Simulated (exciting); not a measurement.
# Electron–core-hole interaction in the Cu L₃ spectrum of LuCuS2, part 2 of 3

Wanted: the near-edge spectrum and the bound core excitons at the Cu L₃ edge of LuCuS2.

exciting sodium; X-ray absorption, core-level Bethe-Salpeter equation, exchange and statically screened direct term, Tamm-Dancoff, all-electron LAPW+lo LDA.

So far. Step 3 (A richer basis for the empty states): Against the first ground state the total energy moves by -10 meV an atom and the gap by 0.00 eV.

### Step 4. Screening, kernels and BSE for Cu atom 2

The absorber has 1 S at 2.28 Å and 3 S at 2.34 Å (distorted tetrahedral, site symmetry 3m).

input.xml

```
<input>
  <title>LuCuS2</title>
  <structure speciespath="." autormt="false" epslat="1.0e-5">
    <crystal>
      <basevect>7.2375611404 0.0000000000 0.0000000000</basevect>
      <basevect>-3.6187805701 6.2679118090 0.0000000000</basevect>
      <basevect>0.0000000000 0.0000000000 11.4627111372</basevect>
    </crystal>
    <species speciesfile="Lu.xml" rmt="2.300">
      <atom coord="0.3333333333 0.6666666667 0.0028656000"/>
    </species>
    <species speciesfile="Cu.xml" rmt="2.240">
      <atom coord="0.6666666667 0.3333333333 0.3976766000"/>
    </species>
    <species speciesfile="S.xml" rmt="1.938">
      <atom coord="0.0000000000 0.0000000000 0.2690279400"/>
      <atom coord="0.6666666667 0.3333333333 0.7734298600"/>
    </species>
  </structure>
  <groundstate do="skip" xctype="LDA_PW" ngridk="5 5 2" rgkmax="7" gmaxvr="14" nempty="8" swidth="0.001" maxscl="100" epsengy="1e-5"/>
  <xs xstype="BSE" ngridk="4 4 2" ngridq="4 4 2" vkloff="0.097 0.273 0.493" rgkmax="7" nempty="37" gqmax="3" lmaxapwwf="5" lmaxemat="3" broad="0.01654" tevout="true">
    <energywindow intv="32.929 34.546" points="440"/>
    <screening screentype="full" nempty="59"/>
    <BSE xas="true" xasspecies="2" xasatom="1" xasedge="L3" bsetype="singlet" nstlxas="1 33"/>
    <qpointset>
      <qpoint>0 0 0</qpoint>
    </qpointset>
    <plan>
      <doonly task="xsgeneigvec"/>
      <doonly task="writepmatxs"/>
      <doonly task="scrgeneigvec"/>
      <doonly task="scrwritepmat"/>
      <doonly task="screen"/>
      <doonly task="scrcoulint"/>
    </plan>
  </xs>
</input>
```

input.xml for the exchange start (cutoff and plan only)

```
  gqmax="2"
  <plan>
    <doonly task="exccoulint"/>
  </plan>
```

input.xml for the last start (plan only)

```
  <plan>
    <doonly task="bse"/>
  </plan>
```

Started as:

```sh
OMP_NUM_THREADS=1 mpirun -n 2 exciting
OMP_NUM_THREADS=1 mpirun -n 2 exciting
OMP_NUM_THREADS=2 exciting
```

Numbers of over 12 decimals in the logs are rounded to 6 here.

Output:

```text
| EXCITING SODIUM started for task xsgeneigvec ( 301)                          =
One-shot GS runs for BSE calculations
One-shot GS runs for k+qmt/2 grids
Info(xsgeneigvec): Generating eigenvectors for Q-point      1
Info(xsgeneigvec): Generation of eigenvectors finished
| EXCITING SODIUM started for task writepmatxs ( 320)                          =
Info(writepmatxs): Momentum matrix elements finished
| EXCITING SODIUM started for task scrgeneigvec ( 401)                         =
One-shot GS runs for BSE calculations
One-shot GS runs for k+qmt/2 grids
Info(xsgeneigvec): Generating eigenvectors for Q-point      1
Using screening GS parameters.
Info(xsgeneigvec): Generation of eigenvectors finished
| EXCITING SODIUM started for task scrwritepmat ( 420)                         =
Info(writepmatxs): Momentum matrix elements finished
Info(scrwritepmat): Momentum matrix elements for screening finished
| EXCITING SODIUM started for task screen ( 430)                               =
Info(screenlauncher): Calculating screening for unshifted q-grid.
Info(screenlauncher): Number of q points:      10
Info(screenlauncher): lowest (partially)  unoccupied state:     28
Info(screenlauncher): highest (partially) occupied state  :     27
Info(screenlauncher): number of occupied states considered:   27
Info(screenlauncher): number of unoccupied states considered:   60
Info(screenlauncher): Starting loop over q-points
Info(screenlauncher): Screening for unshifted q-grid finished
Info(screenlauncher): Screening finished
| EXCITING SODIUM started for task scrcoulint ( 440)                           =
Info(scrcoulintlauncher): Setting up screened Coulomb interaction matrix W.
Info(scrcoulintlauncher): Using momentum transfer vectors from list :   1 to  1
Info(scrcoulintlauncher): Calculating screened Coulomb interaction matrix W
Info(scrcoulintlauncher): Momentum transfer list index: iqmt=  1
Info(scrcoulintlauncher): Momentum transfer: vqmtl=   0.000   0.000   0.000
Info(scrcoulintlauncher): Calculating RR block of W
Info(scrcoulint): Inspecting occupations...
Info(setranges_modxs): Number of non-reduced k-points:       32
Info(setranges_modxs): Number of states considered:       65
Info(setranges_modxs): Number of (partially) occupied states:       12
Info(setranges_modxs): Highest (partially) occupied states:       27
Info(setranges_modxs): Number of (partially) unoccupied states:       38
Info(setranges_modxs): Lowest (partially) unoccupied states:       28
Info(scrcoulint): Selecting transitions...
Info(select_transitions): Inspecting transitions in the  band interval:
  lowest occupied state:   7
  highest occupied state:  10
  lowest unoccupied state:  28
  highest unoccupied state:  60
  Opening gap with a scissor of:      0.000/H      0.000/eV
Info(select_transitions): Number of participating transitions:    4224
Info(scrcoulint): Size of file SCCLI will be about     0.137089 GB
Info(scrcoulint): Using q-grid
Info(scrcoulint): Number of reduced q-points:     10
Info(scrcoulint): Number of non-reduced q-points:     32
Info(scrcoulint): Calculating W(G1,G2,qr) fourier coefficients
Info(scrcoulint): Calculating W matrix elements
Info(scrcoulintlauncher): Screened coulomb interaction finished for iqmt=   1
| EXCITING SODIUM started for task exccoulint ( 441)                           =
Info(exccoulintlauncher): Setting up exchange interaction matrix V.
Info(exccoulintlauncher): Using momentum transfer vectors from list :   1 to  1
Info(exccoulintlauncher):Calculating exchange interaction matrix V
Info(exccoulintlauncher): Momentum transfer list index: iqmt=  1
Info(exccoulintlauncher): Momentum transfer: vqmtl=   0.000   0.000   0.000
Info(exccoulintlauncher): Calculating RR block of V
Info(exccoulint): Inspecting occupations...
Info(setranges_modxs): Number of non-reduced k-points:       32
Info(setranges_modxs): Number of states considered:       65
Info(setranges_modxs): Number of (partially) occupied states:       12
Info(setranges_modxs): Highest (partially) occupied states:       27
Info(setranges_modxs): Number of (partially) unoccupied states:       38
Info(setranges_modxs): Lowest (partially) unoccupied states:       28
Info(exccoulint): Selecting transitions...
Info(select_transitions): Inspecting transitions in the  band interval:
  lowest occupied state:   7
  highest occupied state:  10
  lowest unoccupied state:  28
  highest unoccupied state:  60
  Opening gap with a scissor of:      0.000/H      0.000/eV
Info(select_transitions): Number of participating transitions:    4224
Info(exccoulint): Size of file EXCLI will be about     0.137089 GB
Info(exccoulint): Generating plane wave matrix elements for momentum transfer iqmt=   1
  Timing (in seconds)	   :     581.024
Info(exccoulint): Generating V matrix elements
Info(exccoulint): Zeroing Coulomb potential at G+qmt index:  1
Info(exccoulintlauncher): Exchange interaction finished for iqmt=   1
| EXCITING SODIUM started for task bse ( 445)                                  =
Info(bselauncher): Init time:    2.016718
Info(bselauncher): Setting up and diagonalizing BSE Hamiltonian.
Info(bselauncher): Using momentum transfer vectors from list :   1 to  1
Info(bselauncher): Distributing qmt-points over   1 processes.
Info(bselauncher): BSE type: singlet
Info(bselauncher): Momentum transfer list index: iqmt=  1
Info(bselauncher): Momentum transfer: vqmtl=   0.000   0.000   0.000
Info(bse): Inspecting occupations...
Info(setranges_modxs): Number of non-reduced k-points:       32
Info(setranges_modxs): Number of states considered:       65
Info(setranges_modxs): Number of (partially) occupied states:       12
Info(setranges_modxs): Highest (partially) occupied states:       27
Info(setranges_modxs): Number of (partially) unoccupied states:       38
Info(setranges_modxs): Lowest (partially) unoccupied states:       28
Info(select_transitions): Inspecting transitions in the  band interval:
  lowest occupied state:   7
  highest occupied state:  10
  lowest unoccupied state:  28
  highest unoccupied state:  60
  Opening gap with a scissor of:      0.000/H      0.000/eV
Info(select_transitions): Number of participating transitions:    4224
Info(bse): Selecting transitions...
Info(bse):bsegap (eV):   908.098068
Info(bse): Assembling BSE matrix
  RR/RA blocks of global BSE-Hamiltonian:
  Size of the Hamiltonian:    4224
  Number of k-points:      32
  Distributing matrix to   1 processes
  Local matrix shape   4224 x  4224
Info(bse): max local RAM needed for BSE matrices ~     0.265869 GB
Info(setup_bse_block): Setting up RR part of hamiltonian
Info(setup_bse_block): Singlet spin state
Info(bse): Diagonalizing RR Hamiltonian (TDA)
Info(bse): Invoking Lapack routine ZHEEVR
      4224 eigen solutions found in the interval:
         i1=       1 i2=    4224
Info(bse): Writing excition energies and oscillator strengths to text file.
Info(makespectrum_dist): Making spectrum using formula for coupling with time reversed AR basis.
Info(makespectrum_dist): Using formalism for vanishing momentum transfer.
Info(writederived): Writing quantities derived from the macroscopic dielectric function.
Info(bselauncher): Spectrum finished for iqmt=  1
Info(bselauncher): All done for BSE type singlet
```

Run time: 18 min. Hardware: 2 MPI ranks of Intel Xeon Platinum 8488C (Sapphire Rapids), shared host.

Wall time by task: xsgeneigvec 10 s, writepmatxs 9 s, scrgeneigvec 6.1 s, scrwritepmat 4.6 s, screen 3 min, scrcoulint 4 min, exccoulint 9.8 min, bse 68 s.

The Cu L₃ spectrum of Cu atom 2 (energy from the Kohn–Sham onset, core level to the lowest empty state found on the meshes used, 908.04 eV; the ground-state mesh sets it, and the shifted mesh has its lowest transition 0.06 eV above it; Im ε scaled to the maximum of the singlet run; cut below the end of the band set):

| E (eV) | isotropic | ε ⊥ c | ε ∥ c |
| --- | --- | --- | --- |
| -4.5 | 0.02 | 0.02 | 0.02 |
| -4.0 | 0.03 | 0.03 | 0.03 |
| -3.5 | 0.04 | 0.03 | 0.04 |
| -3.0 | 0.05 | 0.04 | 0.05 |
| -2.5 | 0.06 | 0.06 | 0.07 |
| -2.0 | 0.09 | 0.09 | 0.10 |
| -1.5 | 0.15 | 0.14 | 0.16 |
| -1.0 | 0.30 | 0.28 | 0.35 |
| -0.5 | 0.77 | 0.71 | 0.88 |
| 0.0 | 0.94 | 0.91 | 1.01 |
| 0.5 | 0.72 | 0.70 | 0.74 |
| 1.0 | 0.64 | 0.64 | 0.63 |
| 1.5 | 0.65 | 0.66 | 0.63 |
| 2.0 | 0.56 | 0.58 | 0.53 |
| 2.5 | 0.53 | 0.56 | 0.48 |
| 3.0 | 0.54 | 0.55 | 0.51 |
| 3.5 | 0.56 | 0.56 | 0.54 |
| 4.0 | 0.50 | 0.51 | 0.48 |
| 4.5 | 0.45 | 0.47 | 0.42 |
| 5.0 | 0.51 | 0.53 | 0.47 |
| 5.5 | 0.53 | 0.53 | 0.54 |
| 6.0 | 0.52 | 0.51 | 0.55 |
| 6.5 | 0.47 | 0.45 | 0.50 |
| 7.0 | 0.44 | 0.43 | 0.46 |
| 7.5 | 0.42 | 0.42 | 0.43 |
| 8.0 | 0.44 | 0.44 | 0.44 |
| 8.5 | 0.39 | 0.38 | 0.41 |
| 9.0 | 0.36 | 0.35 | 0.38 |
| 9.5 | 0.33 | 0.32 | 0.36 |
| 10.0 | 0.35 | 0.33 | 0.38 |
| 10.5 | 0.37 | 0.37 | 0.38 |
| 11.0 | 0.41 | 0.41 | 0.41 |
| 11.5 | 0.37 | 0.36 | 0.39 |
| 12.0 | 0.31 | 0.28 | 0.36 |
| 12.5 | 0.28 | 0.25 | 0.34 |
| 13.0 | 0.33 | 0.31 | 0.37 |
| 13.5 | 0.35 | 0.34 | 0.36 |
| 14.0 | 0.37 | 0.38 | 0.35 |
| 14.5 | 0.37 | 0.39 | 0.33 |
| 15.0 | 0.37 | 0.39 | 0.31 |
| 15.5 | 0.33 | 0.36 | 0.28 |
| 16.0 | 0.35 | 0.38 | 0.29 |
| 16.5 | 0.35 | 0.38 | 0.30 |
| 17.0 | 0.37 | 0.38 | 0.35 |
| 17.5 | 0.39 | 0.39 | 0.39 |
| 18.0 | 0.35 | 0.34 | 0.37 |
| 18.5 | 0.38 | 0.36 | 0.43 |
| 19.0 | 0.40 | 0.37 | 0.46 |
| 19.5 | 0.37 | 0.36 | 0.40 |
| 20.0 | 0.32 | 0.32 | 0.32 |

Maxima (height): -0.2 eV (1.00), 3.4 eV (0.56), 5.8 eV (0.54), 8.0 eV (0.44), 11.0 eV (0.41), 17.4 eV (0.39) and 19.1 eV (0.40); 1 lower ones aren't listed.

The Hamiltonian has 4224 rows. The lowest groups of eigenvalues and the brightest ones, on the scale above (the program counts from the shifted mesh's onset, 0.06 eV higher). Core spinors bring spin-forbidden partners, so dark means forbidden by spin or by symmetry, and the shifted mesh splits states that symmetry would keep together:

| energy (eV) | states within 10 meV | relative strength |
| --- | --- | --- |
| -0.388 | 4 | 1.00 |
| -0.249 | 4 | 0.95 |
| -0.194 | 4 | 0.064 |
| -0.133 | 8 | 0.88 |
| -0.069 | 4 | 0.059 |
| -0.057 | 4 | 0.023 |
| 0.225 | 4 | 0.20 |
| 0.247 | 4 | 0.15 |
| 0.341 | 8 | 0.14 |
| 5.030 | 8 | 0.14 |

### Step 5. Independent particles

input.xml, as its differences from that of step 4:

```diff
@@ -23,3 +23,3 @@
     <screening screentype="full" nempty="59"/>
-    <BSE xas="true" xasspecies="2" xasatom="1" xasedge="L3" bsetype="singlet" nstlxas="1 33"/>
+    <BSE xas="true" xasspecies="2" xasatom="1" xasedge="L3" bsetype="IP" nstlxas="1 33"/>
     <qpointset>
@@ -28,8 +28,3 @@
     <plan>
-      <doonly task="xsgeneigvec"/>
-      <doonly task="writepmatxs"/>
-      <doonly task="scrgeneigvec"/>
-      <doonly task="scrwritepmat"/>
-      <doonly task="screen"/>
-      <doonly task="scrcoulint"/>
+      <doonly task="bse"/>
     </plan>
```

Started as:

```sh
OMP_NUM_THREADS=2 exciting
```

Output:

```text
| EXCITING SODIUM started for task bse ( 445)                                  =
Info(bselauncher): Init time:    2.010008
Info(bselauncher): Setting up and diagonalizing BSE Hamiltonian.
Info(bselauncher): Using momentum transfer vectors from list :   1 to  1
Info(bselauncher): Distributing qmt-points over   1 processes.
Info(bselauncher): BSE type: IP
Info(bselauncher): Momentum transfer list index: iqmt=  1
Info(bselauncher): Momentum transfer: vqmtl=   0.000   0.000   0.000
Info(bse): Inspecting occupations...
Info(setranges_modxs): Number of non-reduced k-points:       32
[...]
highest unoccupied state:  60
  Opening gap with a scissor of:      0.000/H      0.000/eV
Info(select_transitions): Number of participating transitions:    4224
Info(bse): Selecting transitions...
Info(bse):bsegap (eV):   908.098068
Info(bse): IP requested, nothing much to do
Info(bse): Writing excition energies and oscillator strengths to text file.
Info(makespectrum_dist): Making spectrum using formula for coupling with time reversed AR basis.
Info(makespectrum_dist): Using formalism for vanishing momentum transfer.
Info(writederived): Writing quantities derived from the macroscopic dielectric function.
Info(bselauncher): Spectrum finished for iqmt=  1
Info(bselauncher): All done for BSE type IP
```

It took 3 s on 2 threads.

Maxima (height): 0.6 eV (0.70), 3.9 eV (0.54), 6.3 eV (0.52), 8.4 eV (0.47) and 19.6 eV (0.46); 3 lower ones aren't listed. Against the singlet run the r.m.s. difference is 27 %. Moving the earlier curve by +0.7 eV leaves 13 %. The highest maximum lies at 0.6 eV (0.70), against -0.2 eV (1.00).

### Step 6. Exchange alone

input.xml, as its differences from that of step 5:

```diff
@@ -23,3 +23,3 @@
     <screening screentype="full" nempty="59"/>
-    <BSE xas="true" xasspecies="2" xasatom="1" xasedge="L3" bsetype="IP" nstlxas="1 33"/>
+    <BSE xas="true" xasspecies="2" xasatom="1" xasedge="L3" bsetype="RPA" nstlxas="1 33"/>
     <qpointset>
```

Started as:

```sh
OMP_NUM_THREADS=2 exciting
```

Output:

```text
| EXCITING SODIUM started for task bse ( 445)                                  =
Info(bselauncher): Init time:    2.013765
Info(bselauncher): Setting up and diagonalizing BSE Hamiltonian.
Info(bselauncher): Using momentum transfer vectors from list :   1 to  1
Info(bselauncher): Distributing qmt-points over   1 processes.
Info(bselauncher): BSE type: RPA
Info(bselauncher): Momentum transfer list index: iqmt=  1
Info(bselauncher): Momentum transfer: vqmtl=   0.000   0.000   0.000
Info(bse): Inspecting occupations...
Info(setranges_modxs): Number of non-reduced k-points:       32
[...]
Info(setup_bse_block): Setting up RR part of hamiltonian
Info(setup_bse_block): Using RPA approximation
Info(bse): Diagonalizing RR Hamiltonian (TDA)
Info(bse): Invoking Lapack routine ZHEEVR
      4224 eigen solutions found in the interval:
         i1=       1 i2=    4224
Info(bse): Writing excition energies and oscillator strengths to text file.
Info(makespectrum_dist): Making spectrum using formula for coupling with time reversed AR basis.
Info(makespectrum_dist): Using formalism for vanishing momentum transfer.
Info(writederived): Writing quantities derived from the macroscopic dielectric function.
Info(bselauncher): Spectrum finished for iqmt=  1
Info(bselauncher): All done for BSE type RPA
```

The job ended after 63 s (2 threads).

Maxima (height): 0.6 eV (0.70), 3.9 eV (0.54), 6.3 eV (0.52), 8.4 eV (0.47) and 19.6 eV (0.46); 3 lower ones aren't listed. The spectrum is that of the independent-particle run within 1 %.

(Continued in part 3 of 3.)

[Banner, clock and machine lines of the logs are left out without a mark of their own.]

[Logs are printed without paths, hosts, clocks, repeated set-up lines and the standing remarks that a program may print on its own settings, such as how far it seeks lower states.]

[Hosts, paths, dates, database ids (printed as entryN), source tags and the programs' standing remarks are cut or masked in the printed files.]
